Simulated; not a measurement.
## The antisite Nb_Li in LiNbF6 (R-3) at charge +4

How does the lattice of LiNbF6 (R-3) respond to Nb_Li at charge +4, and which states lie at the filling edge? The model is a cell of 64 host atoms with 1 Li taken out and 1 Nb put in.

Program: an electronic-structure code. Level of theory: plane-wave PAW DFT, PBEsol; relaxation and single points of a defect supercell at fixed charge in a uniform background. Results are calculated unless marked as measured.

## 1. Set-up

The cell holds 64 atoms: 7 Li, 9 Nb and 48 F. Its edges and angles: a = 11.121 Å, b = 11.121 Å, c = 11.121 Å, α = 60.0°, β = 60.0°, γ = 60.0°. It derives from LiNbF6 (space group R-3). Nearest the centre at fractional (0.250, 0.250, 0.750): Nb9 at 0.00 Å, F11 at 2.03 Å, F15 at 2.03 Å, F12 at 2.03 Å, F13 at 2.03 Å, F14 at 2.03 Å, F16 at 2.03 Å, Nb58 at 3.93 Å. The cell carries charge +4.

Screening for the image-charge correction: ε∞ = 2.11, ε0 = 6.37, from a response run on this crystal (DFPT, PBEsol) at that run's own cell.

The cell's shortest repeat is 11.1 Å.

## 2. Relaxing the atoms, PBEsol

Each atom starts 0.05 Å or so off its site in a random direction: a symmetric start keeps its symmetry, and would miss off-centre moves and Jahn–Teller distortions. Forces are taken at one point at (¼, ¼, ¼). The cell holds 4 electrons fewer than the neutral one, with a uniform background that keeps it neutral on the whole.

A first try with fixed occupations did not converge (100 cycles in all, 79 s). This run has a Fermi–Dirac width of 0.01 eV.

qp4.relax_smeared/input.yaml

```yaml
crystal:
  lattice:
    - [5.55828316, 3.20907631, 9.08242326]
    - [-5.55828316, 3.20907631, 9.08242326]
    - [0.0, -6.41815253, 9.08242329]
  atoms:
    - { symbol: Li, position: [0.25, 0.25, 0.25] }
    - { symbol: Nb, position: [0.0, 0.0, 0.0] }
    - { symbol: F, position: [0.12096965, 0.38015616, 0.3779707] }
    - { symbol: F, position: [0.38015616, 0.3779707, 0.12096965] }
    - { symbol: F, position: [0.3779707, 0.12096965, 0.38015616] }
    - { symbol: F, position: [0.37903035, 0.11984384, 0.1220293] }
    - { symbol: F, position: [0.11984384, 0.1220293, 0.37903035] }
    - { symbol: F, position: [0.1220293, 0.37903035, 0.11984384] }
    - { symbol: Nb, position: [0.25, 0.25, 0.75] }
    - { symbol: Nb, position: [0.0, 0.0, 0.5] }
    - { symbol: F, position: [0.12096965, 0.38015616, 0.8779707] }
    - { symbol: F, position: [0.38015616, 0.3779707, 0.62096965] }
    - { symbol: F, position: [0.3779707, 0.12096965, 0.88015616] }
    - { symbol: F, position: [0.37903035, 0.11984384, 0.6220293] }
    - { symbol: F, position: [0.11984384, 0.1220293, 0.87903035] }
    - { symbol: F, position: [0.1220293, 0.37903035, 0.61984384] }
    - { symbol: Li, position: [0.25, 0.75, 0.25] }
    - { symbol: Nb, position: [0.0, 0.5, 0.0] }
    - { symbol: F, position: [0.12096965, 0.88015616, 0.3779707] }
    - { symbol: F, position: [0.38015616, 0.8779707, 0.12096965] }
    - { symbol: F, position: [0.3779707, 0.62096965, 0.38015616] }
    - { symbol: F, position: [0.37903035, 0.61984384, 0.1220293] }
    - { symbol: F, position: [0.11984384, 0.6220293, 0.37903035] }
    - { symbol: F, position: [0.1220293, 0.87903035, 0.11984384] }
    - { symbol: Li, position: [0.25, 0.75, 0.75] }
    - { symbol: Nb, position: [0.0, 0.5, 0.5] }
    - { symbol: F, position: [0.12096965, 0.88015616, 0.8779707] }
    - { symbol: F, position: [0.38015616, 0.8779707, 0.62096965] }
    - { symbol: F, position: [0.3779707, 0.62096965, 0.88015616] }
    - { symbol: F, position: [0.37903035, 0.61984384, 0.6220293] }
    - { symbol: F, position: [0.11984384, 0.6220293, 0.87903035] }
    - { symbol: F, position: [0.1220293, 0.87903035, 0.61984384] }
    - { symbol: Li, position: [0.75, 0.25, 0.25] }
    - { symbol: Nb, position: [0.5, 0.0, 0.0] }
    - { symbol: F, position: [0.62096965, 0.38015616, 0.3779707] }
    - { symbol: F, position: [0.88015616, 0.3779707, 0.12096965] }
    - { symbol: F, position: [0.8779707, 0.12096965, 0.38015616] }
    - { symbol: F, position: [0.87903035, 0.11984384, 0.1220293] }
    - { symbol: F, position: [0.61984384, 0.1220293, 0.37903035] }
    - { symbol: F, position: [0.6220293, 0.37903035, 0.11984384] }
    - { symbol: Li, position: [0.75, 0.25, 0.75] }
    - { symbol: Nb, position: [0.5, 0.0, 0.5] }
    - { symbol: F, position: [0.62096965, 0.38015616, 0.8779707] }
    - { symbol: F, position: [0.88015616, 0.3779707, 0.62096965] }
    - { symbol: F, position: [0.8779707, 0.12096965, 0.88015616] }
    - { symbol: F, position: [0.87903035, 0.11984384, 0.6220293] }
    - { symbol: F, position: [0.61984384, 0.1220293, 0.87903035] }
    - { symbol: F, position: [0.6220293, 0.37903035, 0.61984384] }
    - { symbol: Li, position: [0.75, 0.75, 0.25] }
    - { symbol: Nb, position: [0.5, 0.5, 0.0] }
    - { symbol: F, position: [0.62096965, 0.88015616, 0.3779707] }
    - { symbol: F, position: [0.88015616, 0.8779707, 0.12096965] }
    - { symbol: F, position: [0.8779707, 0.62096965, 0.38015616] }
    - { symbol: F, position: [0.87903035, 0.61984384, 0.1220293] }
    - { symbol: F, position: [0.61984384, 0.6220293, 0.37903035] }
    - { symbol: F, position: [0.6220293, 0.87903035, 0.11984384] }
    - { symbol: Li, position: [0.75, 0.75, 0.75] }
    - { symbol: Nb, position: [0.5, 0.5, 0.5] }
    - { symbol: F, position: [0.62096965, 0.88015616, 0.8779707] }
    - { symbol: F, position: [0.88015616, 0.8779707, 0.62096965] }
    - { symbol: F, position: [0.8779707, 0.62096965, 0.88015616] }
    - { symbol: F, position: [0.87903035, 0.61984384, 0.6220293] }
    - { symbol: F, position: [0.61984384, 0.6220293, 0.87903035] }
    - { symbol: F, position: [0.6220293, 0.87903035, 0.61984384] }
  host:
    repeats: [2, 2, 2]
    atoms:
      - { symbol: Li, position: [0.5, 0.5, 0.5] }
      - { symbol: Nb, position: [0.0, 0.0, 0.0] }
      # ... 6 more atoms of the perfect host
total_charge: 4
basis:
  ecutwfc: 420
  xc_grid: 2
hamiltonian:
  xc: pbesol
kpoints:
  mp_grid: { grid: [1, 1, 1], shift: [0.25, 0.25, 0.25] }
scf:
  occupations: { method: fermi_dirac, width: 0.01 }
  max_iter: 100
output:
  forces: true
  charged_corrections:
    epsilon: 2.11
    static_epsilon: 6.37
    defect_position: [0.25, 0.25, 0.75]
relax:
  f_tol: 0.02
  max_steps: 80
  random_displacement: { amplitude: 0.05, seed: 7017 }
checkpoint:
  write: "../qp4.relax_smeared.run"
  compress: false
  write_wavefunctions: true
  write_every: 100000
```

Started as:

```console
dft run input.yaml --threads 4 --pin off --max-ram 7536MiB --backend cpu --events-out ev --progress --plain --runs-dir out
```

Numbers of over 12 decimals in the logs are rounded to 6 here.

The program printed:

```text
[... repeated set-up lines and file paths are left out, and long positions are rounded to six places ...]
Engine: dft, aarch64-unknown-linux-gnu
Pseudopotentials: kind: paw
Pseudopotential: Li, paw, valence charge 3, recommended cutoff 420 eV (normal), Li.paw
Pseudopotential: Nb, paw, valence charge 13, recommended cutoff 420 eV (normal), Nb.paw
Pseudopotential: F, paw, valence charge 7, recommended cutoff 420 eV (normal), F.paw
Functional definition: PBEsol
  exchange = pbesol_x
  correlation = pbesol_c
Crystal: 64 atoms, lattice volume = 972.017 Å³
Basis set: ecut = 420 eV, 18907 PW (Γ), exchange–correlation on 150×150×150 points (8 copies of the dense FFT grid, shifted against one another)
Bands: 299, of which v1, the nominal top of the filled ones, is band 235 counted from 1 (234 counted from 0)
Symmetry: 1 space group operations
k-points: 1
Non-local potential: Li, projectors of the file, l = 0: 3, l = 1: 2, l = 2: 1
Non-local potential: Nb, projectors of the file, l = 0: 3, l = 1: 2, l = 2: 2, l = 3: 1
Non-local potential: F, projectors of the file, l = 0: 2, l = 1: 2, l = 2: 1
PAW form: soft (Blöchl's): semilocal exchange-correlation on the pseudo side does not see the compensation charge
PAW frozen core: Nb, regenerated for the run's functional, and the local potential with it (the file was generated under x = pbe(κ = 0.804, μ = 0.219515), c = pbe(β = 0.066725))
PAW frozen core: F, regenerated for the run's functional, and the local potential with it (the file was generated under x = pbe(κ = 0.804, μ = 0.219515), c = pbe(β = 0.066725))
PAW one-centre angular grid: Li, 110 points (default); XC on 64 Gauss nodes
PAW one-centre angular grid: Nb, 590 points (default); XC on 64 Gauss nodes
PAW one-centre angular grid: F, 110 points (default); XC on 64 Gauss nodes
Initial density: superposition of atomic densities (neutral atoms scaled as one to the charged cell's electrons: chi_scale 0, normalization atom), corrected by the library's trained network
Initial wavefunctions: pseudopotential atomic-orbital guess
Functional: x = pbesol(κ = 0.804, μ = 0.123457), c = pbesol(β = 0.046)
SCF iter   1: F=—  HF=-80376.207002 eV  |F-HF|=—  |Δ(HF+E_count)|=         —  Δρ=2.40e-2  dr2=1.69e1  ethr=1.77e-3  ⟨swp⟩=6.0  Hψ=1052  notcnv=0  defer=37
preconditioner: auto → Resta (q_TF=auto, 2.417 Å⁻¹)  ε∞=3.6  [insulator: Δε(μ)=3.410 eV  Ē_g=14.508 eV  σ=0.010 eV  W_gap=1.00  n_scr=258 (ndim 8)  ℏωp=23.3 eV  f_vac=0.284  D(μ)=0.00/eV (n_scr^D=0)  ε∞_Penn≈3.6]
SCF iter   2: F=—  HF=-80371.704378 eV  |F-HF|=—  |Δ(HF+E_count)|=    4.50e0  Δρ=1.06e-2  dr2=2.18e0  ethr=1.77e-3  ⟨swp⟩=3.0  Hψ=589  notcnv=0  defer=59
SCF iter   3: F=—  HF=-80376.572809 eV  |F-HF|=—  |Δ(HF+E_count)|=    4.87e0  Δρ=9.00e-2  dr2=2.06e2  ethr=4.65e-4  ⟨swp⟩=3.0  Hψ=545  notcnv=0  defer=57  recentre
SCF iter   4: F=—  HF=-80371.772624 eV  |F-HF|=—  |Δ(HF+E_count)|=    4.80e0  Δρ=1.02e-2  dr2=2.89e0  ethr=4.65e-4  ⟨swp⟩=3.0  Hψ=575  notcnv=0  defer=57
SCF iter   5: F=—  HF=-80371.772989 eV  |F-HF|=—  |Δ(HF+E_count)|=   3.64e-4  Δρ=6.68e-2  dr2=1.13e2  ethr=4.65e-4  ⟨swp⟩=2.0  Hψ=354  notcnv=0  defer=57  recentre
SCF iter   6: F=—  HF=-80371.503609 eV  |F-HF|=—  |Δ(HF+E_count)|=   2.69e-1  Δρ=8.11e-3  dr2=1.70e0  ethr=4.65e-4  ⟨swp⟩=2.0  Hψ=244  notcnv=0  defer=57
SCF iter   7: F=—  HF=-80371.516991 eV  |F-HF|=—  |Δ(HF+E_count)|=   1.34e-2  Δρ=7.89e-3  dr2=1.98e0  ethr=3.61e-4  ⟨swp⟩=2.0  Hψ=245  notcnv=0  defer=57
SCF iter   8: F=—  HF=-80371.490700 eV  |F-HF|=—  |Δ(HF+E_count)|=   2.63e-2  Δρ=3.98e-2  dr2=3.51e1  ethr=3.61e-4  ⟨swp⟩=2.0  Hψ=349  notcnv=0  defer=57  recentre
SCF iter   9: F=—  HF=-80371.464130 eV  |F-HF|=—  |Δ(HF+E_count)|=   2.66e-2  Δρ=4.13e-2  dr2=4.31e1  ethr=3.61e-4  ⟨swp⟩=1.0  Hψ=242  notcnv=0  defer=57
SCF iter  10: F=—  HF=-80371.423286 eV  |F-HF|=—  |Δ(HF+E_count)|=   4.08e-2  Δρ=7.17e-3  dr2=7.35e-1  ethr=3.61e-4  ⟨swp⟩=2.0  Hψ=249  notcnv=0  defer=57
SCF iter  11: F=—  HF=-80371.446183 eV  |F-HF|=—  |Δ(HF+E_count)|=   2.29e-2  Δρ=4.12e-2  dr2=3.84e1  ethr=1.56e-4  ⟨swp⟩=2.0  Hψ=253  notcnv=0  defer=57  recentre
SCF iter  12: F=—  HF=-80371.468021 eV  |F-HF|=—  |Δ(HF+E_count)|=   2.18e-2  Δρ=7.58e-3  dr2=1.77e0  ethr=1.56e-4  ⟨swp⟩=2.0  Hψ=349  notcnv=0  defer=57
SCF iter  13: F=—  HF=-80371.412260 eV  |F-HF|=—  |Δ(HF+E_count)|=   5.58e-2  Δρ=7.04e-3  dr2=1.49e0  ethr=1.56e-4  ⟨swp⟩=2.0  Hψ=247  notcnv=0  defer=57
SCF iter  14: F=—  HF=-80371.367200 eV  |F-HF|=—  |Δ(HF+E_count)|=   4.51e-2  Δρ=4.63e-3  dr2=4.45e-1  ethr=1.56e-4  ⟨swp⟩=2.0  Hψ=243  notcnv=0  defer=57
SCF iter  15: F=—  HF=-80371.367119 eV  |F-HF|=—  |Δ(HF+E_count)|=   8.10e-5  Δρ=5.05e-3  dr2=7.14e-1  ethr=9.47e-5  ⟨swp⟩=1.0  Hψ=242  notcnv=0  defer=57
SCF iter  16: F=—  HF=-80371.361545 eV  |F-HF|=—  |Δ(HF+E_count)|=   5.57e-3  Δρ=3.70e-3  dr2=2.05e-1  ethr=9.47e-5  ⟨swp⟩=1.0  Hψ=242  notcnv=0  defer=57
SCF iter  17: F=—  HF=-80371.364043 eV  |F-HF|=—  |Δ(HF+E_count)|=   2.50e-3  Δρ=4.92e-3  dr2=7.14e-1  ethr=4.37e-5  ⟨swp⟩=1.0  Hψ=344  notcnv=0  defer=57  recentre
SCF iter  18: F=—  HF=-80371.370482 eV  |F-HF|=—  |Δ(HF+E_count)|=   6.44e-3  Δρ=1.62e-2  dr2=6.65e0  ethr=4.37e-5  ⟨swp⟩=1.0  Hψ=242  notcnv=0  defer=57
SCF iter  19: F=—  HF=-80371.372922 eV  |F-HF|=—  |Δ(HF+E_count)|=   2.44e-3  Δρ=1.83e-2  dr2=9.39e0  ethr=4.37e-5  ⟨swp⟩=1.0  Hψ=242  notcnv=0  defer=57
SCF iter  20: F=—  HF=-80371.361542 eV  |F-HF|=—  |Δ(HF+E_count)|=   1.14e-2  Δρ=4.85e-3  dr2=7.04e-1  ethr=4.37e-5  ⟨swp⟩=2.0  Hψ=244  notcnv=0  defer=57
SCF iter  21: F=—  HF=-80371.389011 eV  |F-HF|=—  |Δ(HF+E_count)|=   2.75e-2  Δρ=6.78e-3  dr2=1.38e0  ethr=4.37e-5  ⟨swp⟩=2.0  Hψ=243  notcnv=0  defer=57
SCF iter  22: F=—  HF=-80371.397928 eV  |F-HF|=—  |Δ(HF+E_count)|=   8.92e-3  Δρ=6.99e-3  dr2=1.43e0  ethr=4.37e-5  ⟨swp⟩=1.0  Hψ=242  notcnv=0  defer=57
SCF iter  23: F=—  HF=-80371.368731 eV  |F-HF|=—  |Δ(HF+E_count)|=   2.92e-2  Δρ=5.51e-3  dr2=7.60e-1  ethr=4.37e-5  ⟨swp⟩=2.0  Hψ=244  notcnv=0  defer=57
SCF iter  24: F=—  HF=-80371.358483 eV  |F-HF|=—  |Δ(HF+E_count)|=   1.02e-2  Δρ=4.47e-3  dr2=5.31e-1  ethr=4.37e-5  ⟨swp⟩=1.0  Hψ=344  notcnv=0  defer=57
SCF iter  25: F=—  HF=-80371.373445 eV  |F-HF|=—  |Δ(HF+E_count)|=   1.50e-2  Δρ=1.97e-2  dr2=1.13e1  ethr=4.37e-5  ⟨swp⟩=2.0  Hψ=243  notcnv=0  defer=57  recentre
SCF iter  26: F=—  HF=-80371.351879 eV  |F-HF|=—  |Δ(HF+E_count)|=   2.16e-2  Δρ=2.08e-3  dr2=9.07e-2  ethr=4.37e-5  ⟨swp⟩=1.0  Hψ=242  notcnv=0  defer=57
SCF iter  27: F=—  HF=-80371.352212 eV  |F-HF|=—  |Δ(HF+E_count)|=   3.33e-4  Δρ=1.98e-3  dr2=4.71e-2  ethr=1.93e-5  ⟨swp⟩=1.0  Hψ=242  notcnv=0  defer=57
[...]
SCF iter  40: F=-80371.352475 eV  HF=-80371.352475 eV  |F-HF|=1.06e-8  |Δ(HF+E_count)|=   3.14e-8  Δρ=5.93e-6  dr2=2.89e-7  ethr=2.13e-9  ⟨swp⟩=1.0  Hψ=545  notcnv=0
SCF 1 converged in 40 iterations: F = -80371.352475 eV  dr2 = 2.89e-7
  greatest PAW one-centre occupation: 1.000 electrons in one spin orbital (limit 2), on the Li atom at site 24 (counted from 0), in its partial waves of l = 0
relax step   1: F+E_penalty+E_count = -80371.35247500 eV  Δ(F+E_penalty+E_count) = +0.000e0 eV  max|allowed force component| = 6.553e0 eV/Å  Δτ_max = 0.0000 Å  (40 SCF iters, dr2 threshold 1.00e-5 eV, accepted)
[... the SCF cycles and remarks between the steps are left out from here to the last step ...]
relax step   2: F+E_penalty+E_count = -80377.40886372 eV  Δ(F+E_penalty+E_count) = -6.056e0 eV  max|allowed force component| = 3.022e0 eV/Å  Δτ_max = 0.1121 Å  (8 SCF iters, dr2 threshold 1.00e-4 eV, accepted)
relax step   3: F+E_penalty+E_count = -80379.14222368 eV  Δ(F+E_penalty+E_count) = -1.733e0 eV  max|allowed force component| = 2.101e0 eV/Å  Δτ_max = 0.1687 Å  (7 SCF iters, dr2 threshold 1.00e-4 eV, accepted)
relax step   4: F+E_penalty+E_count = -80379.60369632 eV  Δ(F+E_penalty+E_count) = -4.615e-1 eV  max|allowed force component| = 8.220e-1 eV/Å  Δτ_max = 0.1206 Å  (6 SCF iters, dr2 threshold 1.00e-4 eV, accepted)
relax step   5: F+E_penalty+E_count = -80379.78725613 eV  Δ(F+E_penalty+E_count) = -1.836e-1 eV  max|allowed force component| = 1.547e-1 eV/Å  Δτ_max = 0.0603 Å  (6 SCF iters, dr2 threshold 1.00e-4 eV, accepted)
relax step   6: F+E_penalty+E_count = -80379.87155425 eV  Δ(F+E_penalty+E_count) = -8.430e-2 eV  max|allowed force component| = 1.568e-1 eV/Å  Δτ_max = 0.2000 Å  (8 SCF iters, dr2 threshold 1.50e-6 eV, accepted)
relax step   7: F+E_penalty+E_count = -80379.92695500 eV  Δ(F+E_penalty+E_count) = -5.540e-2 eV  max|allowed force component| = 3.572e-1 eV/Å  Δτ_max = 0.1957 Å  (8 SCF iters, dr2 threshold 1.54e-6 eV, accepted)
relax step   8: F+E_penalty+E_count = -80379.99376934 eV  Δ(F+E_penalty+E_count) = -6.681e-2 eV  max|allowed force component| = 2.901e-2 eV/Å  Δτ_max = 0.1148 Å  (5 SCF iters, dr2 threshold 1.00e-4 eV, accepted)
relax step   9: F+E_penalty+E_count = -80379.99379761 eV  Δ(F+E_penalty+E_count) = -2.828e-5 eV  max|allowed force component| = 2.793e-2 eV/Å  Δτ_max = 0.0000 Å  (6 SCF iters, accepted)
relax step  10: F+E_penalty+E_count = -80379.99824549 eV  Δ(F+E_penalty+E_count) = -4.448e-3 eV  max|allowed force component| = 8.212e-3 eV/Å  Δτ_max = 0.0414 Å  (8 SCF iters, accepted)
SCF iter   1: F=—  HF=-80379.997379 eV  |F-HF|=—  |Δ(HF+E_count)|=         —  Δρ=1.32e-3  dr2=5.58e-3  ethr=1.26e-5  ⟨swp⟩=5.0  Hψ=772  notcnv=0  defer=55
SCF iter   2: F=—  HF=-80379.997357 eV  |F-HF|=—  |Δ(HF+E_count)|=   2.24e-5  Δρ=6.80e-4  dr2=1.41e-3  ethr=1.19e-6  ⟨swp⟩=2.0  Hψ=349  notcnv=0  defer=55
SCF iter   3: F=—  HF=-80379.997618 eV  |F-HF|=—  |Δ(HF+E_count)|=   2.61e-4  Δρ=3.15e-4  dr2=6.11e-4  ethr=3.00e-7  ⟨swp⟩=2.0  Hψ=446  notcnv=0  defer=55
SCF iter   4: F=—  HF=-80379.997511 eV  |F-HF|=—  |Δ(HF+E_count)|=   1.07e-4  Δρ=4.93e-5  dr2=1.81e-5  ethr=1.30e-7  ⟨swp⟩=2.0  Hψ=414  notcnv=0  defer=55
SCF iter   5: F=—  HF=-80379.998893 eV  |F-HF|=—  |Δ(HF+E_count)|=   1.38e-3  Δρ=1.47e-5  dr2=1.83e-6  ethr=3.85e-9  ⟨swp⟩=2.0  Hψ=451  notcnv=0  defer=55
SCF iter   6: F=—  HF=-80379.998894 eV  |F-HF|=—  |Δ(HF+E_count)|=   1.07e-6  Δρ=1.23e-5  dr2=1.10e-6  ethr=3.89e-10  ⟨swp⟩=2.0  Hψ=436  notcnv=0  defer=55
SCF iter   7: F=-80379.998894 eV  HF=-80379.998894 eV  |F-HF|=1.97e-8  |Δ(HF+E_count)|=   4.56e-8  Δρ=2.13e-6  dr2=6.29e-8  ethr=2.13e-11  ⟨swp⟩=2.0  Hψ=956  notcnv=0
SCF 11 converged in 7 iterations: F = -80379.998894 eV  dr2 = 6.29e-8
relax step  11: F+E_penalty+E_count = -80379.99889432 eV  Δ(F+E_penalty+E_count) = -6.488e-4 eV  max|allowed force component| = 7.210e-3 eV/Å  Δτ_max = 0.0310 Å  (7 SCF iters, accepted)
NSCF: frozen V_eff on 1 k-points
the band table was solved once a step of the walk had ended and its energy, with any forces and stress, was formed, with the checks that follow a solve (1120 applications of the Hamiltonian). They found nothing against the state; [...]
SCF converged after 7 iterations
Free energy (F): -80379.998894 eV
Harris-Foulkes:  -80379.998894 eV  (|F-HF|=1.97e-8)
Internal energy: -80379.998894 eV  (E = F + TS)
E sigma→0 (E₀):  -80379.998894 eV
Fermi energy:    1.537449 eV
--- Per-component energies (eV) ---
  E_band       = -5903.750555
  E_kinetic    = 13491.309926
  E_local      = -49740.184649  (includes V_loc(G=0)·N_el)
  E_nonlocal   = 4328.869622
  E_hartree    = 18496.913034
  E_xc         = -5360.169138
  E_vxc        = -6796.389856  (∫ρ·V_xc dr)
  E_paw        = -36560.804746  (= ΣΔE_a)
  E_vpaw       = -4181.281932  (= ΣTr[D̂ρ^β])
  E_aug_tail   = 0.097750  (compensation charges beyond the density's cutoff)
  E_ewald      = -25039.766321
  E_core_change = 3.735627  (= ΣΔE_core)
  E_smearing   = -0.000000  (= −TS)
  E_closure    = 0.000000  (closes the sum)
  E_deformation_potential = 39.959687  (in the stress; not in F)
  Σ components = -80379.998894   (vs F -80379.998894, Δ=0.00e0)
--- Forces (eV/Å), atoms counted from 1 ---
  atom   1  Li    -0.00000964     0.00178650     0.00039005
  atom   2  Nb    -0.00048789     0.00721003     0.00633864
  [... 6 atoms left out ...]
  atom   9  Nb     0.00337686     0.00437560     0.00404557
  [... 1 atom left out ...]
  atom  11  F     -0.00059076    -0.00226627     0.00065700
  atom  12  F      0.00069608    -0.00314557    -0.00218164
  atom  13  F     -0.00087908     0.00230717     0.00144252
  atom  14  F     -0.00245207     0.00146149     0.00016574
  atom  15  F      0.00092395    -0.00482339    -0.00450824
  atom  16  F     -0.00182674     0.00143600    -0.00325636
  [... 1 atom left out ...]
  atom  18  Nb    -0.00414055     0.00069506    -0.00090774
  [... 15 atoms left out ...]
  atom  34  Nb     0.00070070    -0.00389533     0.00340681
  [... 23 atoms left out ...]
  atom  58  Nb    -0.00250730     0.00280890     0.00119358
  [... 6 atoms left out ...]
  max |Σ_I F_I| component: 1.30e-5 eV/Å
--- Charged-cell corrections in eV (Makov–Payne, q = +4.000 e, ε = 6.370) ---
  F (periodic)     = -80379.998894  (uncorrected; the corrections below are reported, never added to it)
  E_corr1          = +5.272914  (monopole, q²α_M/2εL)
  F Makov-Payne    = -80374.725980  (F + E_corr1; no measured alignment; for a localised charge, not one spread in a band: unchecked)
  no potential alignment in this run, which stands beside a crystal: run the host's input off dft write-host-input, and read the two finished runs by dft place-levels (neither reads a slab, a wire or a sheet, whose cell leaves a vacuum)
--- Band table (eV) ---
  k-point 0: bands = ["-55.9461", "-54.5462", "-54.5461", "-54.5458", [... 291 left out ...] "11.7484", "11.7492", "11.8155", "12.0947"]
--- Relaxed structure (11 steps of the walk, 11 accepted, 0 SCFs on fresh bases) ---
  F+E_penalty+E_count = -80379.99889432 eV   max|allowed force component| = 7.210e-3 eV/Å
  atoms:
    - { symbol: Li, position: [0.249359, 0.249617, 0.251412] }
    - { symbol: Nb, position: [-0.006193, -0.019310, 0.014015] }
    [... 6 atoms left out ...]
    - { symbol: Nb, position: [0.249351, 0.249650, 0.751343] }
    [... 1 atom left out ...]
    - { symbol: F, position: [0.131694, 0.398283, 0.841843] }
    - { symbol: F, position: [0.398223, 0.339998, 0.633377] }
    - { symbol: F, position: [0.339879, 0.131302, 0.900018] }
    - { symbol: F, position: [0.367381, 0.101018, 0.660769] }
    - { symbol: F, position: [0.100622, 0.159394, 0.869277] }
    - { symbol: F, position: [0.158964, 0.367946, 0.602651] }
    [... 1 atom left out ...]
    - { symbol: Nb, position: [-0.013193, 0.505234, 0.020069] }
    [... 15 atoms left out ...]
    - { symbol: Nb, position: [0.518049, -0.012837, 0.006817] }
    [... 23 atoms left out ...]
    - { symbol: Nb, position: [0.504877, 0.518238, 0.488892] }
    [... 6 atoms left out ...]
```

The job ended after 3 min (4 threads of Arm Neoverse V1, shared host; peak memory 1.9 GiB).

(Continued in part 2 of 2.)

[Logs are printed without paths, hosts, clocks, repeated set-up lines and the standing remarks that a program may print on its own settings, such as how far it seeks lower states.]

[Hosts, paths, dates, database ids (printed as entryN), source tags and the programs' standing remarks are cut or masked in the printed files.]

[A defect's name tells the site on which it was built; relaxed atoms can leave that site.]

[For some hosts the program warned that the k-mesh of the response run may be too coarse for force constants and the static dielectric constant; such warnings are not shown here.]
